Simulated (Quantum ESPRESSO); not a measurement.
# Angle-resolved view of the (001) face of hcp Mg (6-atom slab)

Aim: the bands that angle-resolved photoemission would see on the (001) face of hcp Mg (6-atom slab), and the vacuum level.

From the literature, measured:
- Work function, clean Mg(0001) work function: 3.84 eV (clean Mg surface, quoted literature value; literature value quoted for comparison; surface orientation of the measured sample not stated explicitly). Quoted in “O adsorption and incipient oxidation of the Mg(0001) surface”, 2003, arxiv:cond-mat/0307038.
- Relaxation, expansion of first interlayer distance relative to bulk spacing: 1.7 % (clean Mg(0001), quoted literature value; literature value quoted for comparison; temperature not stated). Quoted in “O adsorption and incipient oxidation of the Mg(0001) surface”, 2003, arxiv:cond-mat/0307038.

Main program and level: Quantum ESPRESSO 7.5; DFT, PBEsol, plane waves, ultrasoft GBRV pseudopotentials, scalar-relativistic.

## (1) Starting point

The cell holds 6 atoms: 6 Mg. Its edges and angles: a = 3.209 Å, b = 3.209 Å, c = 27.029 Å, α = 90.0°, β = 90.0°, γ = 60.0°. It derives from Mg. How the cell was made: stoichiometric; both faces alike; layers: 6. Regions: L1, 1 atom (1 Mg); L2, 1 atom (1 Mg); L3, 1 atom (1 Mg); rest, 3 atoms (3 Mg). Vacuum lies along c.

## (2) Relaxing the atoms

The cut or typed positions aren't at rest, and spectra shift with geometry, so the relaxation comes first. 2 atoms are held to stand for the bulk.

The input, relax.in:

```
&control
  calculation = 'relax'
  prefix = 'pes'
  outdir = './tmp'
  pseudo_dir = './pp'
  tprnfor = .true.
  nstep = 45
  forc_conv_thr = 0.00117
/
&system
  ibrav = 0
  nat = 6
  ntyp = 1
  ecutwfc = 40.0
  ecutrho = 200.0
  occupations = 'smearing'
  nbnd = 38
  smearing = 'fd'
  degauss = 0.00367
/
&electrons
  conv_thr = 3.6e-08
  mixing_beta = 0.3
  electron_maxstep = 120
  mixing_mode = 'local-TF'
/
&ions
/
ATOMIC_SPECIES
Mg 24.3050 mg_pbesol_v1.4.uspp.F.UPF
CELL_PARAMETERS angstrom
 3.209000000 0.000000000 0.000000000
 1.604500000 2.779075521 0.000000000
 0.000000000 0.000000000 27.028540000
ATOMIC_POSITIONS crystal
Mg 0.000000000 0.000000000 0.741014498
Mg 0.666666667 0.666666667 0.644608699
Mg 0.000000000 0.000000000 0.548202900 0 0 0
Mg 0.666666667 0.666666667 0.451797100 0 0 0
Mg 0.000000000 0.000000000 0.355391301
Mg 0.666666667 0.666666667 0.258985502
K_POINTS automatic
12 12 1 0 0 0
```

On the command line:

```
$ OMP_NUM_THREADS=1 mpirun -n 4 pw.x -nk 4 -in relax.in > relax.out
```

The program printed:

```text
Program PWSCF v.7.5 starts

     This program is part of the open-source Quantum ESPRESSO suite
     for quantum simulation of materials; please cite
         "P. Giannozzi et al., J. Phys.:Condens. Matter 21 395502 (2009);
         "P. Giannozzi et al., J. Phys.:Condens. Matter 29 465901 (2017);
         "P. Giannozzi et al., J. Chem. Phys. 152 154105 (2020);
          URL
     in publications or presentations arising from this work. More details at

     Parallel version (MPI & OpenMP), running on       4 processor cores
     Number of MPI processes:                 4
     Threads/MPI process:                     1

     MPI processes distributed on     1 nodes
     405976 MiB available memory on the printing compute node when the environment starts

     Current dimensions of program PWSCF are:
     Max number of different atomic species (ntypx) = 10
     Max number of k-points (npk) =  40000
     Max angular momentum in pseudopotentials (lmaxx) =  4
     Message from routine setup:
     using ibrav=0 with symmetry is DISCOURAGED, use correct ibrav instead

     K-points division:     npool     =       4
     Subspace diagonalization in iterative solution of the eigenvalue problem:
     a serial algorithm will be used

     G-vector sticks info
     --------------------
     sticks:   dense  smooth     PW     G-vecs:    dense   smooth      PW
     Sum         511     409    121                77827    55537    9823

     Using Slab Decomposition

     bravais-lattice index     =            0
     lattice parameter (alat)  =       6.0641  a.u.
     unit-cell volume          =    1626.6318 (a.u.)^3
     number of atoms/cell      =            6
     number of atomic types    =            1
     number of electrons       =        60.00
     number of Kohn-Sham states=           38
     kinetic-energy cutoff     =      40.0000  Ry
     charge density cutoff     =     200.0000  Ry
     scf convergence threshold =      3.6E-08
     mixing beta               =       0.3000
     number of iterations used =            8  local-TF  mixing
     energy convergence thresh.=      1.0E-04
     force convergence thresh. =      1.2E-03
     Exchange-correlation= SLA  PW   PSX  PSC
                           (   1   4  10   8   0   0   0)
     nstep                     =           45

     celldm(1)=   6.064131  celldm(2)=   0.000000  celldm(3)=   0.000000
     celldm(4)=   0.000000  celldm(5)=   0.000000  celldm(6)=   0.000000

     crystal axes: (cart. coord. in units of alat)
               a(1) = (   1.000000   0.000000   0.000000 )
               a(2) = (   0.500000   0.866025   0.000000 )
               a(3) = (   0.000000   0.000000   8.422730 )

     reciprocal axes: (cart. coord. in units 2 pi/alat)
               b(1) = (  1.000000 -0.577350  0.000000 )
               b(2) = (  0.000000  1.154701  0.000000 )
               b(3) = (  0.000000  0.000000  0.118726 )

     PseudoPot. # 1 for Mg read from file:
     ./pp/mg_pbesol_v1.4.uspp.F.UPF
     Pseudo is Ultrasoft, Zval = 10.0
     Generated by new atomic code, or converted to UPF format
     Using radial grid of  821 points,  7 beta functions with:
                l(1) =   0
                l(2) =   0
                l(3) =   0
                l(4) =   1
                l(5) =   1
                l(6) =   2
                l(7) =   2
     Q(r) pseudized with  8 coefficients,  rinner =    1.200   1.200   1.200
                                                       1.200   1.200

     atomic species   valence    mass     pseudopotential
     Mg               10.00    24.30500     Mg( 1.00)

     12 Sym. Ops., with inversion, found ( 6 have fractional translation)

   Cartesian axes

     site n.     atom                  positions (alat units)
         1        Mg     tau(   1) = (   0.0000000   0.0000000   6.2413649  )
         2        Mg     tau(   2) = (   1.0000000   0.5773503   5.4293649  )
         3        Mg     tau(   3) = (   0.0000000   0.0000000   4.6173649  )
         4        Mg     tau(   4) = (   1.0000000   0.5773503   3.8053649  )
         5        Mg     tau(   5) = (   0.0000000   0.0000000   2.9933649  )
         6        Mg     tau(   6) = (   1.0000000   0.5773503   2.1813649  )

     number of k points=    19  Fermi-Dirac smearing, width (Ry)=  0.0037
                       cart. coord. in units 2pi/alat
        k(    1) = (   0.0000000   0.0000000   0.0000000), wk =   0.0138889
        k(    2) = (   0.0000000   0.0962250   0.0000000), wk =   0.0833333
        k(    3) = (   0.0000000   0.1924501   0.0000000), wk =   0.0833333
        k(    4) = (   0.0000000   0.2886751   0.0000000), wk =   0.0833333
        k(    5) = (   0.0000000   0.3849002   0.0000000), wk =   0.0833333
        k(    6) = (   0.0000000   0.4811252   0.0000000), wk =   0.0833333
        k(    7) = (   0.0000000  -0.5773503   0.0000000), wk =   0.0416667
        k(    8) = (   0.0833333   0.1443376   0.0000000), wk =   0.0833333
        k(    9) = (   0.0833333   0.2405626   0.0000000), wk =   0.1666667
        k(   10) = (   0.0833333   0.3367877   0.0000000), wk =   0.1666667
        k(   11) = (   0.0833333   0.4330127   0.0000000), wk =   0.1666667
        k(   12) = (   0.0833333  -0.6254628   0.0000000), wk =   0.1666667
        k(   13) = (   0.1666667   0.2886751   0.0000000), wk =   0.0833333
        k(   14) = (   0.1666667   0.3849002   0.0000000), wk =   0.1666667
        k(   15) = (   0.1666667  -0.6735753   0.0000000), wk =   0.1666667
        k(   16) = (   0.1666667  -0.5773503   0.0000000), wk =   0.0833333
        k(   17) = (   0.2500000  -0.7216878   0.0000000), wk =   0.0833333
        k(   18) = (   0.2500000  -0.6254628   0.0000000), wk =   0.1666667
        k(   19) = (   0.3333333  -0.5773503   0.0000000), wk =   0.0277778

     Dense  grid:    77827 G-vectors     FFT dimensions: (  27,  27, 240)

     Smooth grid:    55537 G-vectors     FFT dimensions: (  27,  27, 216)

     Estimated max dynamical RAM per process >     148.21 MB

     Estimated total dynamical RAM >     535.84 MB

     Initial potential from superposition of free atoms

     starting charge      58.1986, renormalised to      60.0000

     negative rho (up, down):  6.024E-04 0.000E+00
     Starting wfcs are   30 randomized atomic wfcs +    8 random wfcs

     total cpu time spent up to now is        1.1 secs

     per-process dynamical memory:    73.9 Mb

     Self-consistent Calculation

     iteration #  1     ecut=    40.00 Ry     beta= 0.30
     Davidson diagonalization with overlap
     ethr =  1.00E-02,  avg # of iterations =  8.1

[...]
Mg               0.6666666670        0.6666666670        0.4517971000    0   0   0
Mg               0.0000000000        0.0000000000        0.3571254029
Mg               0.6666666670        0.6666666670        0.2597626709

     XML data file
     NEW-OLD atomic charge density approx. for the potential

[...]
per-process dynamical memory:   121.2 Mb

     Self-consistent Calculation

[...]
End of self-consistent calculation

[...]
k = 0.0000 0.3849 0.0000 (  6962 PWs)   bands (ev):

[...]
k = 0.0000 0.4811 0.0000 (  6962 PWs)   bands (ev):

[...]
k = 0.0000-0.5774 0.0000 (  6976 PWs)   bands (ev):

[...]
k = 0.0833 0.1443 0.0000 (  6930 PWs)   bands (ev):

[...]
k = 0.0833 0.2406 0.0000 (  6927 PWs)   bands (ev):

[...]
k = 0.0833 0.3368 0.0000 (  6921 PWs)   bands (ev):

[...]
k = 0.0833 0.4330 0.0000 (  6950 PWs)   bands (ev):

[...]
k = 0.0833-0.6255 0.0000 (  6958 PWs)   bands (ev):

[...]
2.3301   3.2369   3.3848   4.2649   4.6862   5.7548

          k = 0.1667 0.2887 0.0000 (  6914 PWs)   bands (ev):

[...]
4.8662   5.5611   5.9026   5.9317   6.1169   6.2526

          k = 0.1667 0.3849 0.0000 (  6949 PWs)   bands (ev):

[...]
3.8742   4.4058   4.4821   5.1395   5.1943   5.3810

          k = 0.1667-0.6736 0.0000 (  6975 PWs)   bands (ev):

[...]
2.8778   3.4257   3.8645   4.3534   4.5139   5.2482

          k = 0.1667-0.5774 0.0000 (  6974 PWs)   bands (ev):

[...]
2.8426   2.9054   3.8844   4.1225   4.9174   5.0040

          k = 0.2500-0.7217 0.0000 (  6982 PWs)   bands (ev):

[...]
3.4106   3.4460   3.7733   3.8655   3.9952   4.9204

          k = 0.2500-0.6255 0.0000 (  7016 PWs)   bands (ev):

   -74.3939 -74.3939 -74.1451 -74.1448 -74.1437 -74.1437 -41.3744 -41.3744
   -41.3489 -41.3489 -41.3426 -41.3426 -41.1190 -41.1182 -41.1147 -41.1130
   -41.1112 -41.1097 -41.1070 -41.1054 -41.1048 -41.1035 -41.0999 -41.0992
    -0.3454   0.0376   0.6521   1.1479   1.3907   1.5012   2.3048   2.5335
     2.5917   2.9667   3.2277   3.9920   4.1627   4.3152

          k = 0.3333-0.5774 0.0000 (  7026 PWs)   bands (ev):

   -74.3938 -74.3938 -74.1449 -74.1449 -74.1437 -74.1437 -41.3743 -41.3743
   -41.3463 -41.3463 -41.3462 -41.3462 -41.1172 -41.1172 -41.1155 -41.1120
   -41.1115 -41.1115 -41.1076 -41.1066 -41.1051 -41.1051 -41.0998 -41.0998
     1.0305   1.0454   1.0454   1.3842   1.3842   1.3993   1.9283   1.9283
     2.0036   2.7674   3.3891   3.3891   3.8072   4.3257

     the Fermi energy is     1.5058 ev

!    total energy              =    -750.64948702 Ry
[...]
smearing contrib. (-TS)   =      -0.00230745 Ry
     internal energy E=F+TS    =    -750.64717957 Ry

     The total energy is F=E-TS. E is the sum of the following terms:
     one-electron contribution =   -2876.85966264 Ry
     hartree contribution      =    1415.73911522 Ry
     xc contribution           =     -99.42251717 Ry
     ewald contribution        =     809.89588502 Ry

     convergence has been achieved in  10 iterations

     Forces acting on atoms (cartesian axes, Ry/au):

     atom    1 type  1   force =     0.00000000    0.00000000   -0.00194443
     atom    2 type  1   force =     0.00000000    0.00000000    0.00093695
     atom    3 type  1   force =     0.00000000    0.00000000   -0.00243423
     atom    4 type  1   force =     0.00000000    0.00000000    0.00243423
     atom    5 type  1   force =     0.00000000    0.00000000   -0.00093695
     atom    6 type  1   force =     0.00000000    0.00000000    0.00194443

     Total force =     0.003052     Total SCF correction =     0.000053
     Energy error            =      2.8E-05 Ry
     Gradient error          =      1.9E-03 Ry/Bohr

     number of scf cycles    =   9
     number of bfgs steps    =   8

     energy             old  =    -750.6494588175 Ry
     energy             new  =    -750.6494870235 Ry

     CASE: energy            _new < energy            _old

     new trust radius        =       0.0052812394 bohr
     new conv_thr            =       0.0000000004 Ry

ATOMIC_POSITIONS (crystal)
Mg               0.0000000000        0.0000000000        0.7401339305
Mg               0.6666666670        0.6666666670        0.6427748943
Mg               0.0000000000        0.0000000000        0.5482029000    0   0   0
Mg               0.6666666670        0.6666666670        0.4517971000    0   0   0
Mg               0.0000000000        0.0000000000        0.3572251057
Mg               0.6666666670        0.6666666670        0.2598660695

     XML data file
     NEW-OLD atomic charge density approx. for the potential

[...]
per-process dynamical memory:   121.2 Mb

     Self-consistent Calculation

     iteration #  1     ecut=    40.00 Ry     beta= 0.30
     Davidson diagonalization with overlap
     ethr =  1.00E-06,  avg # of iterations =  3.0

     negative rho (up, down):  1.884E-05 0.000E+00

     total cpu time spent up to now is      234.2 secs

     total energy              =    -750.64950513 Ry
     estimated scf accuracy    <       0.00039012 Ry

     iteration #  2     ecut=    40.00 Ry     beta= 0.30
     Davidson diagonalization with overlap
     ethr =  6.50E-07,  avg # of iterations =  1.0

     negative rho (up, down):  8.424E-06 0.000E+00

     total cpu time spent up to now is      236.6 secs

     total energy              =    -750.64948887 Ry
     estimated scf accuracy    <       0.00022043 Ry

     iteration #  3     ecut=    40.00 Ry     beta= 0.30
     Davidson diagonalization with overlap
     ethr =  3.67E-07,  avg # of iterations =  1.0

     negative rho (up, down):  8.520E-06 0.000E+00

     total cpu time spent up to now is      238.9 secs

     total energy              =    -750.64949721 Ry
     estimated scf accuracy    <       0.00000148 Ry

     iteration #  4     ecut=    40.00 Ry     beta= 0.30
     Davidson diagonalization with overlap
     ethr =  2.47E-09,  avg # of iterations =  1.4

     negative rho (up, down):  9.322E-06 0.000E+00

     total cpu time spent up to now is      241.5 secs

     total energy              =    -750.64949693 Ry
     estimated scf accuracy    <       0.00000093 Ry

     iteration #  5     ecut=    40.00 Ry     beta= 0.30
     Davidson diagonalization with overlap
     ethr =  1.55E-09,  avg # of iterations =  2.0

     negative rho (up, down):  1.284E-05 0.000E+00

     total cpu time spent up to now is      244.0 secs

     total energy              =    -750.64949706 Ry
     estimated scf accuracy    <       0.00000014 Ry

     iteration #  6     ecut=    40.00 Ry     beta= 0.30
     Davidson diagonalization with overlap
     ethr =  2.29E-10,  avg # of iterations =  1.9

     negative rho (up, down):  1.610E-05 0.000E+00

     total cpu time spent up to now is      246.5 secs

     total energy              =    -750.64949710 Ry
     estimated scf accuracy    <       0.00000004 Ry

     iteration #  7     ecut=    40.00 Ry     beta= 0.30
     Davidson diagonalization with overlap
     ethr =  7.33E-11,  avg # of iterations =  1.9

     negative rho (up, down):  2.220E-05 0.000E+00

     total cpu time spent up to now is      249.0 secs

     total energy              =    -750.64949710 Ry
     estimated scf accuracy    <       0.00000002 Ry

     iteration #  8     ecut=    40.00 Ry     beta= 0.30
     Davidson diagonalization with overlap
     ethr =  3.88E-11,  avg # of iterations =  2.2

     negative rho (up, down):  2.328E-05 0.000E+00

     total cpu time spent up to now is      251.6 secs

     total energy              =    -750.64949710 Ry
     estimated scf accuracy    <          5.6E-10 Ry
```

It took 6.4 min on 4 MPI ranks of Arm Neoverse V2, shared host.

The steps of the relaxation:

```csv
step,energy less that of the first step (eV),largest force (eV/Å)
1,0.0000,0.0677
2,-0.0002,0.0657
3,-0.0004,0.0609
4,-0.0007,0.0563
5,-0.0011,0.0492
6,-0.0017,0.0392
7,-0.0024,0.0351
8,-0.0031,0.0441
9,-0.0035,0.0626
10,-0.0036,0.0662
11,-0.0038,0.0687
12,-0.0041,0.0713
13,-0.0046,0.0749
14,-0.0052,0.0784
15,-0.0059,0.0832
```

The atoms that moved most (Å):

```csv
atom,dx,dy,dz,length
Mg6,0.000,0.000,0.064,0.064
Mg1,0.000,0.000,-0.064,0.064
Mg2,0.000,0.000,-0.064,0.064
Mg5,0.000,0.000,0.064,0.064
```

This step gave:

- free energy: -10213.1090 eV
- Fermi energy: 1.494 eV

The relaxation ends 1.0 meV an atom lower, with a reported largest force of 0.083 eV/Å.

(Continued in part 2 of 3.)

[Logs are printed without paths, hosts, clocks, repeated set-up lines and the standing remarks that a program may print on its own settings, such as how far it seeks lower states.]

[Hosts, paths, dates, database ids (printed as entryN), source tags and the programs' standing remarks are cut or masked in the printed files.]

[Maps of the electrostatic potential energy from the unnamed code leave out the sawtooth potential of an applied field or a dipole correction, so their vacuum need not be flat; work functions include it.]
